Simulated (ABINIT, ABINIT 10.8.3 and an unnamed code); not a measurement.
**TlCl (Pm-3m): Bethe-Salpeter spectra with ABINIT**

Wanted: excitons and ε₂ of TlCl (Pm-3m), with cost.

Program: ABINIT 10.8.3 and the unnamed code. Level of theory: PBE and many-body steps on it, plane waves. Results are calculated unless marked as measured.

Most raw output is cut from this account.

The database entry behind the starting cell differs from later determinations by our own check (0.1 to 0.3 % short, probably kX units), so it need not match the best structure at ambient conditions.

### Step 1. Set-up

It takes space group Pm-3m (No. 221, cubic). The conventional cell has a = 3.834 Å, b = 3.834 Å, c = 3.834 Å, α = 90.00°, β = 90.00°, γ = 90.00°. Nearest to Tl lie 8 Cl at 3.32 Å. Nearest to Cl lie 8 Tl at 3.32 Å. Farther neighbours and most contacts between anions are not listed.

The cell and positions come from the Crystallography Open Database and are kept as given unless a step says otherwise. Spin-orbit coupling is left out unless a step names it.

### Step 2. Empty states on the mesh, 4×4×4 mesh, 66 bands

This step: ABINIT 10.8.3; DFT, PBE, plane waves, norm-conserving pseudopotentials.

The sums over transitions need many empty states on a uniform mesh; this step solves for them.

The input, run.abi:

```
acell 3*1.0 Angstrom
rprim 
  3.834000000000 0.000000000000 0.000000000000
  0.000000000000 3.834000000000 0.000000000000
  0.000000000000 0.000000000000 3.834000000000
ntypat 2
znucl 81 17
natom 2
typat 1 2
xred 
  0.000000000000 0.000000000000 0.000000000000
  0.500000000000 0.500000000000 0.500000000000
pp_dirpath "pseudos"
pseudos "Tl.upf, Cl.upf"
ecut 27
ngkpt 4 4 4
nshiftk 1
shiftk 0 0 0
kptopt 1
chksymbreak 0
iscf -2
irdden 1
istwfk *1
nband 66
nbdbuf 6
tolwfr 1e-09
nstep 60
prtvol 0
indata_prefix "in"
outdata_prefix "out"
tmpdata_prefix "tmp"
```

Launch:

```console
$ OMP_NUM_THREADS=1 mpirun -n 4 abinit run.abi > log
```

This step gave:

```
gap                                                           : 2.083 eV
k of the valence top                                          : 0.5, 0, 0
k of the conduction bottom                                    : 0.5, 0, 0
least direct gap                                              : 2.083 eV
k points computed                                             : 10
lowest point of the top converged band, above the valence top : 46.44 eV
```

On this mesh the gap is 2.083 eV.

The density comes from a self-consistent run that is not shown.

### Step 3. Screening, 4×4×4 mesh, 60 bands, screening to 119.7 eV

The RPA dielectric matrix is built and inverted for each q.

This step: RPA screening on PBE, plane waves, norm-conserving pseudopotentials.

run.abi: that of step 2 with these lines changed.

```diff
@@ -20,10 +20,11 @@
 chksymbreak 0
-iscf -2
-irdden 1
 istwfk *1
-nband 66
-nbdbuf 6
-tolwfr 1e-09
-nstep 60
-prtvol 0
+occopt 1
+irdwfk 1
+optdriver 3
+nband 60
+ecuteps 4.4
+inclvkb 2
+awtr 1
+symchi 1
 indata_prefix "in"
```

This step gave:

- ε∞ with local fields, on this mesh, along the program's q direction: 5.487
- the same without local fields: 6.559
- plasma frequency: 22.12 eV
- plane waves in the screening matrix: 171

Local fields lower ε∞ by 16 %. On a Γ-centred mesh this coarse the value itself is usually too large, while a short band sum pulls it down.

### Step 4. Self-energy, 4×4×4 mesh, 60 bands, screening to 119.7 eV

The self-energy is evaluated for the states that the input lists, and the levels follow from it, in one-shot runs by the linearised quasiparticle equation.

This step: G0W0 on PBE, plane waves, norm-conserving pseudopotentials.

run.abi: that of step 3 with these lines changed.

```diff
@@ -23,8 +23,17 @@
 irdwfk 1
-optdriver 3
+optdriver 4
 nband 60
+gwcalctyp 0
+ecutsigx 27
+symsigma 1
+nkptgw 2
+kptgw 
+  0.5000000000 0.0000000000 0.0000000000
+  0.0000000000 0.0000000000 0.0000000000
+bdgw 
+  8 13
+  8 12
 ecuteps 4.4
-inclvkb 2
-awtr 1
-symchi 1
+irdscr 1
+ppmodel 1
 indata_prefix "in"
```

Hardware: 4 MPI ranks.

This step gave:

```
G0W0 gap on the points computed              : 3.136 eV
starting gap on the mesh                     : 2.083 eV
k of the valence top                         : 0.5, 0, 0
k of the conduction bottom                   : 0.5, 0, 0
least direct G0W0 gap on the computed points : 3.136 eV
```

The gap on the mesh goes from 2.08 eV to 3.14 eV, a correction of +1.05 eV.

The gap opens by 1.053 eV; the next steps shift the empty bands rigidly by 1.053 eV.

### Step 5. Excitons

Light makes an electron and a hole together. The Bethe-Salpeter equation adds their screened attraction and their exchange, in a window of bands around the gap.

This step: Bethe-Salpeter equation on PBE with a scissors shift, plane waves, norm-conserving pseudopotentials.

run.abi: that of step 4 with these lines changed.

```diff
@@ -23,17 +23,17 @@
 irdwfk 1
-optdriver 4
-nband 60
-gwcalctyp 0
-ecutsigx 27
-symsigma 1
-nkptgw 2
-kptgw 
-  0.5000000000 0.0000000000 0.0000000000
-  0.0000000000 0.0000000000 0.0000000000
-bdgw 
-  8 13
-  8 12
-ecuteps 4.4
+optdriver 99
+bs_calctype 1
+mbpt_sciss 1.053 eV
+bs_loband 7
+nband 13
+bs_exchange_term 1
+bs_coulomb_term 11
+bs_coupling 0
+bs_algorithm 1
+bs_freq_mesh 0 9 0.05 eV
+zcut 0.15 eV
+ecuteps 4
+ecutwfn 13.5
+inclvkb 2
 irdscr 1
-ppmodel 1
 indata_prefix "in"
```

Hardware: 4 MPI ranks.

Numbers from this step:

```
direct gap of the transition levels                            : 3.136 eV
transitions in the window                                      : 768
first strong exciton (over a fiftieth of the strongest listed) : 2.677 eV
lowest state                                                   : 2.677 eV
binding of the lowest state below the direct gap               : 0.4592 eV
Coulomb term of one mesh cell                                  : 0.4860 eV
```

The binding is 0.94 times the screened Coulomb term of one mesh cell (0.49 eV), so it is not shown settled.

The lowest state lies at 2.677 eV, 0.459 eV under the direct gap.

Lines within 3 meV are set at the lowest of them, and the highest group, which the list may cut short, is left out. Lines of the exciton spectrum (strongest = 100):

| position (eV) | lines merged | oscillator strength, relative |
| --- | --- | --- |
| 2.677 | 3 | 62 |
| 3.734 | 3 | 65 |
| 3.766 | 3 | 0.0 |
| 4.988 | 3 | 100 |
| 5.058 | 3 | 65 |

The ε₂ has structure finer than the step of the table below, so its rows give means over 0.25 eV, whole bins alone (the curve runs from 0 to 9 eV). Peaks (eV: height): BSE 2.700: 5.89, 3.750: 6.54, 5.050: 19.6, 5.850: 13.3, 7.150: 6.04; no electron-hole interaction 3.150: 5.01, 4.250: 4.54, 5.650: 16.1, 6.350: 16.9, 7.600: 8.18, 8.800: 4.35; Kohn-Sham, no shift 2.100: 4.98, 3.200: 4.51, 4.600: 16.1, 5.300: 17.0, 6.550: 8.16, 8.300: 5.57.

Mean over the three Cartesian directions of q; broadening 0.15 eV; transition window only. Limits: finite bands, cutoff and mesh; exchange with frozen shells missing; no spin-orbit coupling; coarse k mesh; exciton not shown settled in the k mesh. Table of ε₂ by photon energy; means over each step:

| photon energy (eV) | BSE | no electron-hole interaction | Kohn-Sham, no shift |
| --- | --- | --- | --- |
| 0.25 | 0.0165 | 0.0100 | 0.0244 |
| 0.50 | 0.0342 | 0.0205 | 0.0516 |
| 0.75 | 0.0542 | 0.0319 | 0.0857 |
| 1.00 | 0.0786 | 0.0448 | 0.135 |
| 1.25 | 0.111 | 0.0604 | 0.218 |
| 1.50 | 0.157 | 0.0803 | 0.402 |
| 1.75 | 0.235 | 0.107 | 1.03 |
| 2.00 | 0.390 | 0.148 | 3.67 |
| 2.25 | 0.832 | 0.218 | 2.64 |
| 2.50 | 2.91 | 0.367 | 0.959 |
| 2.75 | 4.56 | 0.827 | 0.942 |
| 3.00 | 1.57 | 3.01 | 2.39 |
| 3.25 | 1.17 | 3.35 | 3.53 |
| 3.50 | 2.51 | 1.11 | 1.38 |
| 3.75 | 5.47 | 0.884 | 1.10 |
| 4.00 | 2.35 | 1.86 | 1.60 |
| 4.25 | 1.52 | 3.84 | 3.85 |
| 4.50 | 2.17 | 1.65 | 12.4 |
| 4.75 | 5.80 | 1.09 | 10.3 |
| 5.00 | 16.7 | 1.43 | 7.60 |
| 5.25 | 11.5 | 3.04 | 14.1 |
| 5.50 | 6.60 | 10.4 | 11.1 |
| 5.75 | 10.6 | 12.1 | 6.62 |
| 6.00 | 9.87 | 7.29 | 4.86 |
| 6.25 | 5.33 | 12.5 | 4.63 |
| 6.50 | 3.66 | 12.7 | 7.44 |
| 6.75 | 3.56 | 7.25 | 5.32 |
| 7.00 | 5.44 | 5.13 | 2.52 |
| 7.25 | 5.32 | 4.36 | 1.93 |
| 7.50 | 2.72 | 7.04 | 2.97 |
| 7.75 | 1.46 | 5.99 | 4.04 |
| 8.00 | 2.04 | 3.02 | 3.60 |
| 8.25 | 3.11 | 1.85 | 5.10 |
| 8.50 | 2.66 | 2.68 | 3.40 |
| 8.75 | 3.31 | 4.03 | 1.30 |

### Step 6. Triplet (no exchange term)

run.abi: that of step 5 with these lines changed.

```diff
@@ -28,3 +28,3 @@
 nband 13
-bs_exchange_term 1
+bs_exchange_term 0
 bs_coulomb_term 11
@@ -32,3 +32,3 @@
 bs_algorithm 1
-bs_freq_mesh 0 9 0.05 eV
+bs_freq_mesh 0 7 0.05 eV
 zcut 0.15 eV
```

The lowest triplet lies at 2.650 eV; without spin-orbit coupling triplets are dark, so no spectrum is read.

### Step 7. Beyond Tamm-Dancoff

run.abi: that of step 6 with these lines changed.

```diff
@@ -28,5 +28,5 @@
 nband 13
-bs_exchange_term 0
+bs_exchange_term 1
 bs_coulomb_term 11
-bs_coupling 0
+bs_coupling 1
 bs_algorithm 1
```

This step gave:

```
direct gap of the transition levels              : 3.136 eV
transitions in the window                        : 768
lowest state                                     : 2.68 eV
binding of the lowest state below the direct gap : 0.4560 eV
Coulomb term of one mesh cell                    : 0.4860 eV
```

The binding is 0.94 times the screened Coulomb term of one mesh cell (0.49 eV), so it is not shown settled.

The lowest state lies at 2.680 eV, 0.456 eV under the direct gap.

### Step 8. Dielectric constant by perturbation theory

This step: unnamed code; DFT, PBE, linear response to an electric field, plane waves, PAW.

ε∞ sets how strongly the crystal screens. Perturbation theory gives it with local fields and without a sum over empty bands.

The input, input.yaml:

```yaml
crystal:
  lattice:
    - [3.834, 0.0, 0.0]
    - [0.0, 3.834, 0.0]
    - [0.0, 0.0, 3.834]
  atoms:
    - { symbol: Tl, position: [0.0, 0.0, 0.0] }
    - { symbol: Cl, position: [0.5, 0.5, 0.5] }
kpoints:
  mp_grid: { grid: [6, 6, 6] }
hamiltonian:
  xc: pbe
scf:
  occupations: { method: fixed }
dielectric: {}
```

Launch:

```console
$ dft run input.yaml --threads 4 --pin off --max-ram 5529MiB --backend cpu --events-out ev --progress --plain --runs-dir out
```

It took 4.3 s on 4 threads; peak memory 0.47 GiB.

The field response gives a mean ε∞ of 5.32, which the model screening below takes as its input.

### Step 9. Model screening

This step: ABINIT 10.8.3; Bethe-Salpeter equation on PBE with a scissors shift, plane waves, norm-conserving pseudopotentials.

run.abi: that of step 7 with these lines changed.

```diff
@@ -29,6 +29,6 @@
 bs_exchange_term 1
-bs_coulomb_term 11
-bs_coupling 1
-bs_algorithm 1
-bs_freq_mesh 0 7 0.05 eV
+bs_coulomb_term 21
+bs_coupling 0
+bs_algorithm 2
+bs_freq_mesh 0 9 0.05 eV
 zcut 0.15 eV
@@ -37,3 +37,6 @@
 inclvkb 2
-irdscr 1
+mdf_epsinf 5.32
+irdden 1
+bs_haydock_niter 300
+bs_haydock_tol -0.02 0
 indata_prefix "in"
```

Launch:

```console
$ OMP_NUM_THREADS=1 mpirun -n 4 abinit run.abi > log
```

Numbers from this step:

| Property | Result |
| --- | --- |
| direct gap of the transition levels | 3.136 eV |
| transitions in the window | 768 |
| Coulomb term of one mesh cell | 0.5016 eV |

### Step 10. Empty states on the mesh, 4×4×4 mesh, 24 bands

This step: DFT, PBE, plane waves, norm-conserving pseudopotentials.

The input, run.abi:

```
acell 3*1.0 Angstrom
rprim 
  3.834000000000 0.000000000000 0.000000000000
  0.000000000000 3.834000000000 0.000000000000
  0.000000000000 0.000000000000 3.834000000000
ntypat 2
znucl 81 17
natom 2
typat 1 2
xred 
  0.000000000000 0.000000000000 0.000000000000
  0.500000000000 0.500000000000 0.500000000000
pp_dirpath "pseudos"
pseudos "Tl.upf, Cl.upf"
ecut 27
ngkpt 4 4 4
nshiftk 1
shiftk 0.11 0.21 0.31
kptopt 3
chksymbreak 0
iscf -2
irdden 1
istwfk *1
nband 24
nbdbuf 4
tolwfr 1e-09
nstep 60
prtvol 0
indata_prefix "in"
outdata_prefix "out"
tmpdata_prefix "tmp"
```

This step gave:

```yaml
gap: 2.550 eV
k_of_the_valence_top: -0.4725, 0.0525, 0.0775
k_of_the_conduction_bottom: -0.4725, 0.0525, 0.0775
least_direct_gap: 2.550 eV
k_points_computed: 64
lowest_point_of_the_top_converged_band_above_the_valence_top: 14.86 eV
```

On this mesh the gap is 2.550 eV.

### Step 11. Shifted k mesh (4×4×4)

This step: Bethe-Salpeter equation on PBE with a scissors shift, plane waves, norm-conserving pseudopotentials.

run.abi: that of step 10 with these lines changed.

```diff
@@ -20,10 +20,23 @@
 chksymbreak 0
-iscf -2
+istwfk *1
+occopt 1
+irdwfk 1
+optdriver 99
+bs_calctype 1
+mbpt_sciss 1.053 eV
+bs_loband 7
+nband 13
+bs_exchange_term 1
+bs_coulomb_term 21
+bs_coupling 0
+bs_algorithm 2
+bs_freq_mesh 0 10 0.1 eV
+zcut 0.15 eV
+ecuteps 3
+ecutwfn 13.5
+inclvkb 2
+mdf_epsinf 5.32
 irdden 1
-istwfk *1
-nband 24
-nbdbuf 4
-tolwfr 1e-09
-nstep 60
-prtvol 0
+bs_haydock_niter 300
+bs_haydock_tol -0.02 0
 indata_prefix "in"
```

Hardware: 4 MPI ranks.

This step gave:

```yaml
direct_gap_of_the_transition_levels: 3.603 eV
transitions_in_the_window: 768
coulomb_term_of_one_mesh_cell: 0.5016 eV
```

### Step 12. Empty states on the mesh, 6×6×6 mesh, 24 bands

This step: DFT, PBE, plane waves, norm-conserving pseudopotentials.

The input, run.abi:

```
acell 3*1.0 Angstrom
rprim 
  3.834000000000 0.000000000000 0.000000000000
  0.000000000000 3.834000000000 0.000000000000
  0.000000000000 0.000000000000 3.834000000000
ntypat 2
znucl 81 17
natom 2
typat 1 2
xred 
  0.000000000000 0.000000000000 0.000000000000
  0.500000000000 0.500000000000 0.500000000000
pp_dirpath "pseudos"
pseudos "Tl.upf, Cl.upf"
ecut 27
ngkpt 6 6 6
nshiftk 1
shiftk 0.11 0.21 0.31
kptopt 3
chksymbreak 0
iscf -2
irdden 1
istwfk *1
nband 24
nbdbuf 4
tolwfr 1e-09
nstep 60
prtvol 0
indata_prefix "in"
outdata_prefix "out"
tmpdata_prefix "tmp"
```

Numbers from this step:

- gap: 2.304 eV
- k of the valence top: -0.4817, 0.035, 0.0517
- k of the conduction bottom: -0.4817, 0.035, 0.0517
- least direct gap: 2.304 eV
- k points computed: 216
- lowest point of the top converged band, above the valence top: 14.81 eV

On this mesh the gap is 2.304 eV.

### Step 13. Denser, shifted k mesh (6×6×6)

This step: Bethe-Salpeter equation on PBE with a scissors shift, plane waves, norm-conserving pseudopotentials.

run.abi: that of step 12 with these lines changed.

```diff
@@ -20,10 +20,23 @@
 chksymbreak 0
-iscf -2
+istwfk *1
+occopt 1
+irdwfk 1
+optdriver 99
+bs_calctype 1
+mbpt_sciss 1.053 eV
+bs_loband 7
+nband 13
+bs_exchange_term 1
+bs_coulomb_term 21
+bs_coupling 0
+bs_algorithm 2
+bs_freq_mesh 0 9 0.05 eV
+zcut 0.15 eV
+ecuteps 3
+ecutwfn 13.5
+inclvkb 2
+mdf_epsinf 5.32
 irdden 1
-istwfk *1
-nband 24
-nbdbuf 4
-tolwfr 1e-09
-nstep 60
-prtvol 0
+bs_haydock_niter 300
+bs_haydock_tol -0.02 0
 indata_prefix "in"
```

This step gave:

| Property | Result |
| --- | --- |
| direct gap of the transition levels | 3.357 eV |
| transitions in the window | 2592 |
| Coulomb term of one mesh cell | 0.3344 eV |

### Step 14. Two recursion steps

run.abi: that of step 13 with these lines changed.

```diff
@@ -15,6 +15,6 @@
 ecut 27
-ngkpt 6 6 6
+ngkpt 4 4 4
 nshiftk 1
-shiftk 0.11 0.21 0.31
-kptopt 3
+shiftk 0 0 0
+kptopt 1
 chksymbreak 0
@@ -26,17 +26,15 @@
 mbpt_sciss 1.053 eV
-bs_loband 7
+bs_loband 8
 nband 13
 bs_exchange_term 1
-bs_coulomb_term 21
+bs_coulomb_term 11
 bs_coupling 0
 bs_algorithm 2
-bs_freq_mesh 0 9 0.05 eV
+bs_freq_mesh 0 6 0.05 eV
 zcut 0.15 eV
-ecuteps 3
+ecuteps 4
 ecutwfn 13.5
 inclvkb 2
-mdf_epsinf 5.32
-irdden 1
-bs_haydock_niter 300
-bs_haydock_tol -0.02 0
+irdscr 1
+bs_haydock_niter 2
 indata_prefix "in"
```

The run ended normally, though the input holds a fault or crude settings.

The fault put into this input: two recursion steps.

### Step 15. The runs together

```csv
run,mesh,transitions,broadening (eV),direct gap (eV),lowest state (eV),binding (eV),mesh cell's term (eV),tallest peak (eV),height
excitons,4×4×4,768,0.15,3.136,2.677,0.459,0.486,5.05,19.6
triplet (no exchange term),4×4×4,768,0.15,3.136,2.650,0.486,0.486,-,-
beyond Tamm-Dancoff,4×4×4,768,0.15,3.136,2.680,0.456,0.486,5.05,19.1
model screening,4×4×4,768,0.15,3.136,-,-,0.502,5.10,18.3
shifted k mesh (4×4×4),4×4×4,768,0.15,3.603,-,-,0.502,5.60,12.0
"denser, shifted k mesh (6×6×6)",6×6×6,2592,0.15,3.357,-,-,0.334,5.55,12.9
```

### Step 16. Results

* excitons: lowest state 2.677 eV (not settled in the k mesh)
* triplet (no exchange term): lowest state 2.650 eV (not settled in the k mesh)
* beyond Tamm-Dancoff: lowest state 2.680 eV (not settled in the k mesh)
* model screening: tallest peak 5.1 eV
* shifted k mesh (4×4×4): tallest peak 5.6 eV
* denser, shifted k mesh (6×6×6): tallest peak 5.5 eV

What this shows: On the 4×4×4 mesh the lowest exciton lies at 2.677 eV, 0.459 eV below the direct gap; one cell of the mesh carries a screened Coulomb term of 0.49 eV, so this binding is not shown settled. Triplet (no exchange term), against «excitons (4×4×4)»: the lowest state moves by −0.027 eV (keys changed: bs_exchange_term and bs_freq_mesh). Triplets are dark. Beyond Tamm-Dancoff, against «excitons (4×4×4)»: the lowest state stays within 0.01 eV (keys changed: bs_coupling and bs_freq_mesh). Model screening, against «excitons (4×4×4)»: the tallest peak goes from 5.05 eV to 5.10 eV (keys changed: bs_coulomb_term, bs_algorithm, irdscr, mdf_epsinf, irdden, bs_haydock_niter and bs_haydock_tol). Shifted k mesh (4×4×4), against «model screening (4×4×4)»: the tallest peak goes from 5.10 eV to 5.60 eV (keys changed: shiftk, kptopt, bs_freq_mesh and ecuteps). Denser, shifted k mesh (6×6×6), against «shifted k mesh (4×4×4)»: the tallest peak goes from 5.60 eV to 5.55 eV (keys changed: ngkpt and bs_freq_mesh). For «beyond Tamm-Dancoff» the program prints the energy to 0.01 eV alone, so further digits and smaller shifts mean nothing. A rigid shift treats all transitions alike. In the G0W0 table the openings from the upper filled bands to the empty bands at the same k run from +0.99 to +1.65 eV (median +1.37), where the shift is +1.05 eV, so peaks stand off by such differences. Lines within a few meV of each other can be one level split by numerical noise, or distinct levels. Screening is static and electronic alone, and only transitions inside the band window count. The 4×4×4 mesh is coarse for this cell, which bears on the long-range parts of exchange and screening. Where an edge is built on 6p states of lead, bismuth or thallium, scalar-relativistic gaps usually stand too wide, by a few tenths to over one eV. The norm-conserving file of at least one element keeps a d shell over frozen s and p shells of the same row. Exchange with those shells is missing from the self-energy, an error of 0.3 to 0.9 eV in cases checked, whose sign depends on which edge lies on those atoms. The many-body steps are scalar-relativistic: spin-orbit coupling is not in them.

[Paths, hosts, dates, memory and timing lines, banners, echoed tables and standing remarks are left out of the program output.]

[Logs are printed without paths, hosts, clocks, repeated set-up lines and the standing remarks that a program may print on its own settings, such as how far it seeks lower states.]

[Runs of the session that timed out or met a known fault of the program may be left out.]

[Hosts, paths, dates, database ids (printed as entryN), source tags and the programs' standing remarks are cut or masked in the printed files.]

[G0W0 gaps are taken among the corrected bands and points alone; a level outside them can change the order at an edge.]

[Where the unnamed code stands beside ABINIT at settings called matched, ABINIT's density can come from a denser mesh and the files from another edition; pairs whose starting gaps differed by over 0.03 eV were left out, so agreement reads better than it is.]
